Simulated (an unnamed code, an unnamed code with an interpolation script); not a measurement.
# From a coarse GW mesh to bands everywhere: ZnCl2 (I-42d), part 2 of 2

G0W0 gives levels on a mesh alone; what do the bands of ZnCl2 (I-42d) look like between the points?

unnamed code; LDA, Wannier functions and G0W0, plane waves, PAW. Known limits of the many-body steps: not at the basis limit; d shell near the gap, gap tends to lie low.

So far. Step 2 (LDA bands): The gap is direct, at Γ. Step 3 (Wannier functions (Cl:3p Zn:4s) on 8×8×8): Near the gap the model misses directly solved bands by 0.1 meV r.m.s. and by 2 meV at most in the window tested. This tests the starting bands, not the corrections carried with them.

The database entry behind the starting cell has ideal inner coordinates that were not refined, so it need not match the best structure at ambient conditions.

## 4. G0W0 at every point of the mesh: 4×4×4 mesh, 627 empty bands, screening to 150 eV, PAW set soft_1 files

G0W0 replaces the xc potential by the self-energy, built once from these orbitals. Only a window of levels is corrected, while the sums run over the empty bands that the input names.

This step: G0W0 on LDA, plane waves, PAW; PAW set soft_1.

File input.yaml:

```yaml
crystal:
  lattice:
    - [-2.699, 2.699, 5.165]
    - [2.699, -2.699, 5.165]
    - [2.699, 2.699, -5.165]
  atoms:
    - { symbol: Zn, position: [0.0, 0.0, 0.0] }
    - { symbol: Zn, position: [0.75, 0.25, 0.5] }
    - { symbol: Cl, position: [0.375, 0.375, 0.5] }
    - { symbol: Cl, position: [0.625, 0.125, 0.0] }
    - { symbol: Cl, position: [0.875, 0.875, 0.5] }
    - { symbol: Cl, position: [0.125, 0.625, 0.0] }
kpoints:
  mp_grid: { grid: [4, 4, 4] }
hamiltonian:
  xc: lda
  pseudopotentials: { kind: paw, paw: { folder: soft_1 }, xc_functional: pbe }
scf:
  occupations: { method: fixed }
gw:
  n_empty_bands: 627
  ecut_chi: 150.0
  qp_bands: [v12, c1]
  screening: { model: contour_deformation }
```

Launch:

```console
dft run input.yaml --threads 2 --pin off --max-ram 92160MiB --backend cuda --events-out ev --progress --plain --runs-dir out --devices 1 --max-vram 13GiB
```

Numbers of over 12 decimals in the logs are rounded to 6 here.

The log of the run:

```text
GPUs: using 1 of 1 available (devices: 1).
[...]
GPU FFT provider: cuFFT
GPU libraries: cuBLAS 13.8.2, cuFFT 12.4.0, cuSOLVER 12.3.4
Crystal: 6 atoms, lattice volume = 150.500 Å³
Basis set: ecut = 420 eV, 2945 PW (Γ)
Bands: 32, of which v1, the nominal top of the filled ones, is band 26 counted from 1 (25 counted from 0)
Symmetry: 8 space group operations
[...]
k-points: 13 of 64 (time reversal used)
[...]
GPU buffer pool allocated for 91125 grid points (all kernels)
[...]
SCF iter   1: F=—  HF=-10677.871696 eV  |F-HF|=—  |Δ(HF+E_count)|=         —  Δρ=7.99e-2  dr2=7.69e0  ethr=3.10e-3  ⟨swp⟩=5.0  Hψ=1907  notcnv=0  defer=51
[...]
SCF iter   9: F=-10675.213886 eV  HF=-10675.213886 eV  |F-HF|=3.56e-9  |Δ(HF+E_count)|=   8.53e-8  Δρ=2.07e-6  dr2=6.46e-9  ethr=1.92e-10  ⟨swp⟩=11.5  Hψ=2015  notcnv=0
SCF 1 converged in 9 iterations: F = -10675.213886 eV  dr2 = 6.46e-9
[...]
NSCF: frozen V_eff on 13 k-points, pencils in batches of 32, up to order 128
[...]
G₀W₀ screening: q 1/13
[... further progress lines ...]
[...]
SCF converged after 9 iterations
Free energy (F): -10675.213886 eV
[...]
Internal energy: -10675.213886 eV  (E = F + TS)
E sigma→0 (E₀):  -10675.213886 eV
Fermi energy:    1.245062 eV
[...]
--- Band table (eV; the first three rows and the last of 13) ---
  k-point 0: bands = [... 22 lower, 0.1782, 1.1841, 1.1841, 1.2451, 4.8208, 7.1710, 7.2334, 8.7885, ... 2 higher]
  k-point 1: bands = [... 22 lower, 0.4753, 0.6539, 0.8799, 1.0940, 5.7984, 7.0910, 8.1524, 8.6961, ... 2 higher]
  k-point 2: bands = [... 22 lower, 0.8018, 0.8018, 0.9457, 0.9457, 6.2772, 6.2772, 9.0860, 9.0860, ... 2 higher]
  k-point 12: bands = [... 22 lower, 0.3614, 0.3614, 0.7655, 0.7655, 6.4655, 6.4655, 7.1382, 7.1382, ... 2 higher]
--- G₀W₀: contour deformation, 6 samples at zero and on the imaginary axis and 3 off it, 64 q-points, 627 empty bands' worth ---
  eigenvalues of the whole cell's RPA ε∞ on this k-mesh (on a slab, of 1 + 4πα/V) = 3.0287, 3.0287, 3.1719; static W/v taken at q = 0 is 0.325457
  bands read: the sum over 653 bands ends inside a degenerate multiplet in 4 slots, whose members it reads at an even weight; the widest, k=2: bands 653 to 654 (counted from 1) at 1/2 each
    ik  band        ε_KS         Σx   Σc(E_QP)       V_xc       Z   E_QP_lin       E_QP  E_QP is
     0    15     -3.0172   -23.9352     3.9431   -18.6353  0.7339    -4.4386    -4.3740  root
     0    16     -1.6105   -20.3701     3.1243   -15.9000  0.7466    -3.0027    -2.9563  root
     0    17     -0.9518   -21.7624     3.0863   -17.2623  0.7637    -2.4033    -2.3656  root
     0    18     -0.9518   -21.7624     3.0863   -17.2623  0.7637    -2.4033    -2.3656  root
     0    19     -0.6735   -23.9794     3.5638   -18.8925  0.7610    -2.2421    -2.1965  root
     0    20     -0.6671   -22.7607     3.3984   -17.8694  0.7586    -2.2052    -2.1600  root
     0    21     -0.1878   -22.2372     3.5211   -17.1249  0.7573    -1.8314    -1.7790  root
     0    22      0.1782   -21.0653     2.9990   -16.5853  0.7639    -1.3417    -1.3028  root
     0    23      0.1782   -21.0653     2.9990   -16.5853  0.7639    -1.3417    -1.3028  root
     0    24      1.1841   -24.2439     2.9727   -19.8464  0.7729    -0.2693    -0.2407  root
     0    25      1.1841   -24.2439     2.9727   -19.8464  0.7729    -0.2693    -0.2407  root
     0    26      1.2451   -24.2811     2.9882   -19.8613  0.7734    -0.2154    -0.1866  root
     0    27      4.8208    -8.5701    -3.6558   -13.3119  0.8234     5.9166     5.9067  root
     1    15     -2.9066   -23.7587     3.9525   -18.4394  0.7332    -4.3401    -4.2734  root
[...]
12    23      0.3614   -22.8810     2.9769   -18.4803  0.7685    -1.0946    -1.0624  root
    12    24      0.3614   -22.8810     2.9769   -18.4803  0.7685    -1.0946    -1.0624  root
    12    25      0.7655   -22.0890     3.0284   -17.5596  0.7672    -0.7726    -0.7353  root
    12    26      0.7655   -22.0890     3.0284   -17.5596  0.7672    -0.7726    -0.7353  root
    12    27      6.4655    -9.8648    -4.0624   -15.2765  0.8081     7.8348     7.8147  root
```

Wall time 57 s (1 × NVIDIA H100 80GB HBM3 (shared by 6 runs) with 2 threads of AMD EPYC 7R13 (Zen 3), shared host); peak memory 1.9 GiB.

Numbers from this step:

- bands summed: 653
- RPA ε∞ on this mesh (eigenvalues): 3.029, 3.029, 3.172
- plane waves in the screening matrix: 623
- q-points in the mesh: 64
- G0W0 gap on the mesh: 6.093 eV
- k of the valence top: 0, 0, 0
- k of the conduction bottom: 0, 0, 0
- starting gap on the mesh: 3.576 eV
- Z at the valence top: 0.7734
- Z at the conduction bottom: 0.8234
- least direct G0W0 gap on the computed points: 6.093 eV

The gap on the mesh goes from 3.58 eV to 6.09 eV, a correction of +2.52 eV. Between the two edge states, bare exchange in place of the xc potential would open the gap by 9.16 eV, and correlation takes back 6.64 eV.

## 5. Interpolating the corrections

A script adds the corrections, carried to the Wannier functions and back, to the LDA levels, along the path and on a 13×13×13 mesh.

```
G0W0 gap over the zone     : 6.093 eV
valence top at             : Γ
conduction bottom at       : Γ
starting gap over the zone : 3.576 eV
least direct G0W0 gap      : 6.093 eV
G0W0 gap on the mesh       : 6.093 eV
valence width, start       : 4.262 eV
valence width, G0W0        : 4.187 eV
gap by a rigid shift       : 6.094 eV
```

Levels solved directly plus the interpolated quasiparticle correction. Limits: finite bands, cutoff and mesh; d shell near the gap, gap tends to lie low. The quasiparticle bands at the labelled points (eV, zero at the valence-band top of each set):

```tsv
point	band 23	band 24	band 25	band 26	band 27
Γ	-1.12	-0.05	-0.05	0.00	6.09
halfway	-0.81	-0.66	-0.40	-0.16	7.21
X	-0.49	-0.49	-0.35	-0.35	7.79
halfway	-0.49	-0.49	-0.39	-0.39	7.82
P	-0.47	-0.47	-0.46	-0.46	7.84
halfway	-0.66	-0.59	-0.49	-0.38	7.78
N	-0.76	-0.69	-0.48	-0.38	7.91
halfway	-0.91	-0.69	-0.25	-0.13	6.92
Γ	-1.12	-0.05	-0.05	0.00	6.09
halfway	-1.02	-0.51	-0.26	-0.26	6.84
M	-0.88	-0.88	-0.55	-0.55	8.01
halfway	-1.00	-0.67	-0.62	-0.44	8.02
S	-0.94	-0.72	-0.47	-0.32	8.05
jump to S0	-0.94	-0.72	-0.47	-0.32	8.05
halfway	-0.86	-0.67	-0.34	-0.25	7.12
Γ	-1.12	-0.05	-0.05	0.00	6.09
jump to X	-0.49	-0.49	-0.35	-0.35	7.79
halfway	-0.50	-0.50	-0.36	-0.36	7.84
R	-0.52	-0.52	-0.41	-0.41	7.95
jump to G	-0.52	-0.52	-0.41	-0.41	7.95
halfway	-0.72	-0.72	-0.51	-0.51	8.11
M	-0.88	-0.88	-0.55	-0.55	8.01
```

The same for LDA:

```tsv
point	band 23	band 24	band 25	band 26	band 27
Γ	-1.07	-0.06	-0.06	0.00	3.58
X	-0.44	-0.44	-0.30	-0.30	5.03
P	-0.41	-0.41	-0.41	-0.41	5.08
N	-0.72	-0.62	-0.46	-0.32	5.14
Γ	-1.07	-0.06	-0.06	0.00	3.58
M	-0.88	-0.88	-0.48	-0.48	5.22
S	-0.90	-0.66	-0.44	-0.28	5.25
S0	-0.90	-0.66	-0.44	-0.28	5.25
Γ	-1.07	-0.06	-0.06	0.00	3.58
X	-0.44	-0.44	-0.30	-0.30	5.03
R	-0.49	-0.49	-0.36	-0.36	5.16
G	-0.49	-0.49	-0.36	-0.36	5.16
M	-0.88	-0.88	-0.48	-0.48	5.22
```

Minima of the lowest conduction band, from levels solved directly at the displaced points, plus the interpolated correction; masses are left empty at degenerate points, on flat bands and where the interpolated correction rules the curvature; G0W0 masses are rough. Conduction valleys, by row:

```tsv
point	k (reciprocal lattice)	valleys in the zone	G0W0 level above the valence top (eV)	LDA level above the valence top (eV)	G0W0 principal masses (m_e)	LDA principal masses (m_e)
Γ	0.000 0.000 0.000	1	6.093	3.576	0.394 0.394 0.425	0.412 0.412 0.413
```

Second differences of levels solved directly at the displaced points, plus the interpolated correction, at the quasiparticle band edges; no spin-orbit coupling; left empty where the band is flat or the interpolated correction rules the curvature. Effective masses, by row:

```tsv
carrier	point	Cartesian direction	band	LDA mass (m_e)	G0W0 mass (m_e)
hole	Γ	100	26	1.666	1.475
hole	Γ	010	26	1.666	1.475
hole	Γ	001	26	0.553	0.571
hole	Γ	110	26	1.665	1.474
hole	Γ	111	26	0.998	0.967
electron	Γ	100	27	0.412	0.394
electron	Γ	010	27	0.412	0.394
electron	Γ	001	27	0.412	0.424
electron	Γ	110	27	0.412	0.394
electron	Γ	111	27	0.411	0.403
```

Corrections by starting level (eV, on the run's own energy scale, so only their differences matter):

```tsv
start	correction
-4.26	−1.36
-3.73	−1.46
-3.21	−1.37
-2.38	−1.45
-1.99	−1.42
-1.76	−1.47
-1.51	−1.46
-1.33	−1.43
-1.12	−1.49
-0.99	−1.47
-0.76	−1.47
-0.51	−1.49
-0.42	−1.49
-0.24	−1.45
-0.06	−1.42
3.58	+1.09
5.30	+1.36
```

## 6. Outcome

| Quantity | Value |
| --- | --- |
| LDA gap | 3.58 eV |
| G0W0 gap over the zone | 6.09 eV, direct |
| least direct G0W0 gap, in the model | 6.09 eV |
| GW settings | 4×4×4 mesh, 627 empty bands, screening to 150 eV, PAW set soft_1 files |
| known limits | not at the basis limit; d shell near the gap, gap tends to lie low |

In words: The Wannier model follows the LDA bands to under 1 meV r.m.s. near the gap. The G0W0 gap over the zone is 6.09 eV, direct, from Γ to Γ; on the mesh alone it is 6.09 eV, nearly the same. The valence width in the model goes from 4.26 eV to 4.19 eV. At the band edge the lightest electron mass is 0.41 m_e at the start and 0.39 m_e in G0W0; the G0W0 masses rest on corrections from the 4×4×4 mesh alone and are rough. Bands and cutoff are finite, so the gap is not at the basis limit. The miss can reach some tenths of an eV and take either sign; the mesh is an error of its own. Above the frozen window of the model the interpolated levels need not meet the computed ones, even at points of the mesh. A d shell, filled or nearly so, lies near the gap. One-shot GW converges very slowly in bands there, not always from below, and on a semilocal start the gap tends to come out low; starts rich in exact exchange can overshoot instead.

[Paths, hosts, dates, memory and timing lines, banners, echoed tables and standing remarks are left out of the program output.]

[Logs are printed without paths, hosts, clocks, repeated set-up lines and the standing remarks that a program may print on its own settings, such as how far it seeks lower states.]

[Runs of the session that timed out or met a known fault of the program may be left out.]

[Hosts, paths, dates, database ids (printed as entryN), source tags and the programs' standing remarks are cut or masked in the printed files.]
